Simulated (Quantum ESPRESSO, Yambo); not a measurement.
# TePb (Fm-3m): G0W0 with Yambo, start to end, part 2 of 3

How does a plane-wave GW calculation on TePb (Fm-3m) run from the first input to the gap?

Quantum ESPRESSO 7.5 and Yambo 5.3.0; PBE and many-body steps on it, plane waves. Known limits of the many-body steps: not at the basis limit; model gap, bands may invert with spin-orbit coupling; no spin-orbit coupling; coarse k mesh.

So far. Step 2 (Ground state): The gap is direct, at (0.000, 0.000, -0.500). Step 3 (Bands along the symmetry lines): The gap is 0.738 eV, as in the run before at this level.

### Step 4. Empty states on the mesh, 4×4×4 mesh, 176 bands

Level of this step: DFT, PBE, plane waves, norm-conserving pseudopotentials (Quantum ESPRESSO).

The sums over transitions need many empty states on a uniform mesh; this step solves for them.

pw.in

```
&control
  calculation = 'nscf'
  prefix = 'x'
  outdir = 'o'
  pseudo_dir = 'pseudo'
/
&system
  ibrav = 0
  nat = 2
  ntyp = 2
  ecutwfc = 88.0
  nbnd = 176
  force_symmorphic = .true.
/
&electrons
  conv_thr = 1e-9
  electron_maxstep = 80
  diago_full_acc = .true.
  diago_thr_init = 5e-6
/
ATOMIC_SPECIES
  Te 127.6 Te.upf
  Pb 207.2 Pb.upf
CELL_PARAMETERS angstrom
  -0.0000000000 3.2310000000 3.2310000000
  3.2310000000 0.0000000000 3.2310000000
  3.2310000000 3.2310000000 0.0000000000
ATOMIC_POSITIONS crystal
  Te 0.5000000000 0.5000000000 0.5000000000
  Pb 0.0000000000 0.0000000000 0.0000000000
K_POINTS automatic
  4 4 4 0 0 0
```

Run with:

```bash
> OMP_NUM_THREADS=1 mpirun -n 4 pw.x -nk 4 -in pw.in > pw.out
```

Log:

```text
[banner, memory and clock lines left out]
Program PWSCF v.7.5 starts

     Atomic positions and unit cell read from directory:
     o/x.save/

     Message from routine setup:
     using ibrav=0 with symmetry is DISCOURAGED, use correct ibrav instead

     G-vector sticks info

     bravais-lattice index     =            0
     lattice parameter (alat)  =       8.6348  a.u.
     unit-cell volume          =     455.2369 (a.u.)^3
     number of atoms/cell      =            2
     number of atomic types    =            2
     number of electrons       =        46.00
     number of Kohn-Sham states=          176
     kinetic-energy cutoff     =      88.0000  Ry
     charge density cutoff     =     352.0000  Ry
     Exchange-correlation= PBE
                           (   1   4   3   4   0   0   0)

     celldm(1)=   8.634771  celldm(2)=   0.000000  celldm(3)=   0.000000
     celldm(4)=   0.000000  celldm(5)=   0.000000  celldm(6)=   0.000000

     crystal axes: (cart. coord. in units of alat)
               a(1) = (  -0.000000   0.707107   0.707107 )
               a(2) = (   0.707107   0.000000   0.707107 )
               a(3) = (   0.707107   0.707107   0.000000 )

     reciprocal axes: (cart. coord. in units 2 pi/alat)
               b(1) = ( -0.707107  0.707107  0.707107 )
               b(2) = (  0.707107 -0.707107  0.707107 )
               b(3) = (  0.707107  0.707107 -0.707107 )
     Pseudo is Norm-conserving + core correction, Zval = 24.0
     Generated using ONCVPSP code by D. R. Hamann
     Using radial grid of 1294 points,  8 beta functions with:
     Pseudo is Norm-conserving + core correction, Zval = 22.0
     Generated using ONCVPSP code by D. R. Hamann
     Using radial grid of 1692 points,  7 beta functions with:
     Te               24.00   127.60000     Te( 1.00)
     Pb               22.00   207.20000     Pb( 1.00)

     48 Sym. Ops., with inversion, found

   Cartesian axes

     site n.     atom                  positions (alat units)
         1        Te     tau(   1) = (   0.7071068   0.7071068   0.7071068  )
         2        Pb     tau(   2) = (   0.0000000   0.0000000   0.0000000  )

     number of k points=     8
                       cart. coord. in units 2pi/alat
        k(    1) = (   0.0000000   0.0000000   0.0000000), wk =   0.0312500
        k(    2) = (   0.1767767   0.1767767  -0.1767767), wk =   0.2500000
        k(    3) = (  -0.3535534  -0.3535534   0.3535534), wk =   0.1250000
[...]
k(    7) = (  -0.7071068   0.0000000   0.0000000), wk =   0.0937500
        k(    8) = (  -0.7071068   0.3535534   0.0000000), wk =   0.1875000

     Dense  grid:    50701 G-vectors     FFT dimensions: (  54,  54,  54)

     The potential is recalculated from file :
     o/x.save/charge-density

     Starting wfcs are   26 randomized atomic wfcs +  150 random wfcs

     Band Structure Calculation

     End of band structure calculation

          k = 0.0000 0.0000 0.0000 (  6375 PWs)   bands (ev):

  -148.2927-129.0558 -98.3157 -98.3157 -98.3157 -70.7414 -70.7414 -70.7414
   -25.5802 -25.5802 -25.5751 -25.5751 -25.5751  -6.1430  -6.1430  -6.1347
    -6.1347  -6.1347  -1.4352   4.9817   9.2393   9.2393   9.2393  14.6642
    14.6642  14.6642  16.4103  16.4103  16.4103  17.9557  18.1886  18.6443
[...]
[... 10 further rows ...]
[...]
k = 0.1768 0.1768-0.1768 (  6336 PWs)   bands (ev):

  -148.2927-129.0558 -98.3157 -98.3157 -98.3157 -70.7414 -70.7414 -70.7414
[...]
[... 10 further rows ...]
[...]
k =-0.3536-0.3536 0.3536 (  6322 PWs)   bands (ev):

  -148.2927-129.0558 -98.3157 -98.3157 -98.3157 -70.7414 -70.7414 -70.7414
[...]
[... 10 further rows ...]
    93.2019  94.6147  94.9417  95.2681  95.7533  95.7533  96.9686  96.9686
    96.9991  98.3381  98.3381  98.4532  98.6852  98.6852  98.6875  99.2351

          k = 0.3536 0.0000 0.0000 (  6374 PWs)   bands (ev):

     [... further k-points ...]

     highest occupied, lowest unoccupied level (ev):    10.5849   11.3227

     XML data file, pseudopotentials, collected wavefunctions
```

The job ended after 12 s (4 MPI ranks of Intel Xeon 6975P-C (Granite Rapids), shared host; peak memory 0.66 GiB; 49 s of CPU time).

Numbers from this step:

| Quantity | Value |
| --- | --- |
| gap | 0.7378 eV |
| k of the valence top | 0, 0, -0.5 |
| k of the conduction bottom | 0, 0, -0.5 |
| least direct gap | 0.7378 eV |
| k points computed | 8 |
| lowest point of the top converged band, above the valence top | 86.9015 eV |

On this mesh the gap is 0.738 eV.

### Step 5. Conversion and set-up

This step: Yambo 5.3.0; conversion and set-up on PBE, plane waves, norm-conserving pseudopotentials.

The states are converted to the many-body program's format and the q mesh is built.

Run with:

```bash
> (cd o/x.save; p2y > p2y.log; mv SAVE ../..); yambo > setup.log
```

Log:

```text
 Yambo, version 5.3.0

 [02] CORE Variables Setup
 =========================

  [02.01] Unit cells
  ==================

  Cell kind             :  FCC
  Atoms in the cell     :  Te  Pb
  number of Te atoms    :  1
  number of Pb atoms    :  1

  List of atomic masses
  Mass of Te    :  127.6000
  Mass of Pb    :  207.2000

  List of atomic coordinates    : [cc]
  Te1       :  6.105705  6.105705  6.105705  order 1
  Pb1       :  0.000000  0.000000  0.000000  order 2

  Alat factors          :  6.105705  6.105705  6.105705 [a.u.]
  Direct lattice volume :  455.2369 [a.u.]
  Direct lattice vectors:  A[ 1 ]  A[ 2 ]  A[ 3 ]
   A[ 1 ]: -0.000000  1.000000  1.000000  [iru]
  -0.000000  6.105705  6.105705  [cc]
   A[ 2 ]:  1.000000  0.000000  1.000000  [iru]
   6.105705  0.000000  6.105705  [cc]
   A[ 3 ]:  1.000000  1.000000  0.000000  [iru]
   6.105705  6.105705  0.000000  [cc]

  Recip. lattice volume :  0.544882 [a.u.]
  Recip. lattice vectors:  B[ 1 ]  B[ 2 ]  B[ 3 ]
   B[ 1 ]: -0.500000  0.500000  0.500000  [iku]
  -0.514534  0.514534  0.514534  [cc]
   B[ 2 ]:  0.500000 -0.500000  0.500000  [iku]
   0.514534 -0.514534  0.514534  [cc]
   B[ 3 ]:  0.500000  0.500000 -0.500000  [iku]
   0.514534  0.514534 -0.514534  [cc]

  [02.02] Symmetries
  ==================

  Inversion symmetry    : yes
  Spatial inversion     : yes
  Inversion index       :  25
  K-space Time-reversal : no
  Magnetic symmetries   : no
  Group table correct   : yes
  Symmetries units      :  [cc]

   [S  1]:   1.0000     -0.27062E-16 -0.27062E-16 -0.27062E-16   1.0000      0.27062E-16  0.27062E-16  0.27062E-16   1.0000
   [S  2]:  -1.0000      0.27062E-16 -0.27062E-16  0.27062E-16  -1.0000      0.27062E-16 -0.27062E-16 -0.27062E-16   1.0000
   [S  3]:  -1.0000     -0.27062E-16  0.27062E-16  0.27062E-16   1.0000     -0.27062E-16 -0.27062E-16  0.27062E-16  -1.0000
[...]
[... 36 further rows ...]
   [S 47]: -0.27062E-16   1.0000      0.27062E-16  0.27062E-16 -0.27062E-16  -1.0000       1.0000      0.27062E-16 -0.27062E-16
   [S 48]: -0.27062E-16  -1.0000     -0.27062E-16  0.27062E-16  0.27062E-16   1.0000       1.0000     -0.27062E-16  0.27062E-16

  [02.03] Reciprocal space
  ========================

  nG shells         :   446
  nG charge         :   50701
  nG WFs            :   7611
  nC WFs            :   6375
  G-vecs. in first 44 shells:  [ Number ]
     1    9   15   27   51   59   65   89  113
    137   169   181   229   259   283   307   331   339
    387   411   459   531   537   561   609   645   701
[...]
1139  1211  1243  1291  1363  1411  1459  1471
  ...
  Shell energy in first 44 shells:  [ mHa ]
[...]
6751.00      6883.38      7412.87      7809.98      8471.85      8868.96      9001.34      9530.83      9927.95
[...]
Grid dimensions      :   4   4   4
  K lattice UC volume  :  0.008514 [a.u.]

  IBZ K-points                                      :   8
  BZ  K-points                                      :   64

  K/Q-points units:
  rlu = crystal or reduced units; cc = cartesian coordinates; iku = interal k-units

  K [1]          [rlu]:  0.000000  0.000000  0.000000
         WF components:   6375
  K [2]          [rlu]:  0.48139E-18  0.48139E-18  0.25000
         WF components:   6336
  K [3]          [rlu]: -0.96278E-18 -0.96278E-18 -0.50000
         WF components:   6322
  K [4]          [rlu]: -0.72382E-17  0.25000      0.25000
         WF components:   6374
  K [5]          [rlu]:  0.23959E-16  0.25000     -0.50000
         WF components:   6347
  [... 2 further k-points ...]
  K [8]          [rlu]:  0.250000 -0.500000 -0.250000
         WF components:   6352

  [02.05] Energies & Occupations
  ==============================

  [X] === General ===
  [X] Electronic Temperature                        :  0.000000  0.000000 [eV K]
  [X] Bosonic    Temperature                        :  0.000000  0.000000 [eV K]
  [X] Finite Temperature mode                       : no
  [X] El. density                                   :  0.68189E+24 [cm-3]
  [X] Fermi Level                                   :  10.58492 [eV]

  [X] === Gaps and Widths ===
  [X] Conduction Band Min                           :  0.737770 [eV]
  [X] Valence Band Max                              :  0.000000 [eV]
  [X] Filled Bands                                  :  23
  [X] Empty Bands                                   :   24  176
  [X] Direct Gap                                    :  0.737770 [eV]
  [X] Direct Gap localized at k                     :  3
  [X] Indirect Gap                                  :  0.737770 [eV]
  [X] Indirect Gap between kpts                     :  3  3
  [X] Last valence band width                       :  2.797112 [eV]
  [X] 1st conduction band width                     :  3.341498 [eV]

  E @ K [1]:  [eV]
  -158.8776 -139.6408 -108.9006 -108.9006 -108.9006  -81.3263  -81.3263  -81.3263
[...]
occ @ K [1]
[...]
E @ K [2]:  [eV]
[...]
occ @ K [2]
[...]
E @ K [3]:  [eV]
[...]
occ @ K [3]
[...]
E @ K [4]:  [eV]
[...]
occ @ K [4]
[...]
E @ K [5]:  [eV]
[...]
occ @ K [5]
[...]
[... 2 further k-points ...]
  E @ K [8]:  [eV]
[...]
occ @ K [8]
[...]
0.000000  0.000000  0.000000  0.000000  0.000000  0.000000  0.000000  0.000000
   0.000000  0.000000  0.000000  0.000000  0.000000  0.000000  0.000000  0.000000

 [03] Transferred momenta grid and indexing
 ==========================================

 IBZ Q-points                                      :   8
 BZ  Q-points                                      :   64

 K/Q-points units:
 rlu = crystal or reduced units; cc = cartesian coordinates; iku = interal k-units

 Q [1]          [rlu]:  0.000000  0.000000  0.000000
 Q [2]          [rlu]:  0.12654E-17  0.12654E-17  0.25000
 Q [3]          [rlu]: -0.25308E-17 -0.25308E-17 -0.50000
[...]
Q [7]          [rlu]:  0.14476E-16 -0.50000     -0.50000
 Q [8]          [rlu]:  0.250000 -0.500000 -0.250000

  [03.01] X indexes
  =================

   [03.01.01] Sigma indexes
   ========================

 [06] Game Over & Game summary
```

(Continued in part 3 of 3.)

[Paths, hosts, dates, memory and timing lines, banners, echoed tables and standing remarks are left out of the program output.]

[Logs are printed without paths, hosts, clocks, repeated set-up lines and the standing remarks that a program may print on its own settings, such as how far it seeks lower states.]

[Runs of the session that timed out or met a known fault of the program may be left out.]

[Hosts, paths, dates, database ids (printed as entryN), source tags and the programs' standing remarks are cut or masked in the printed files.]
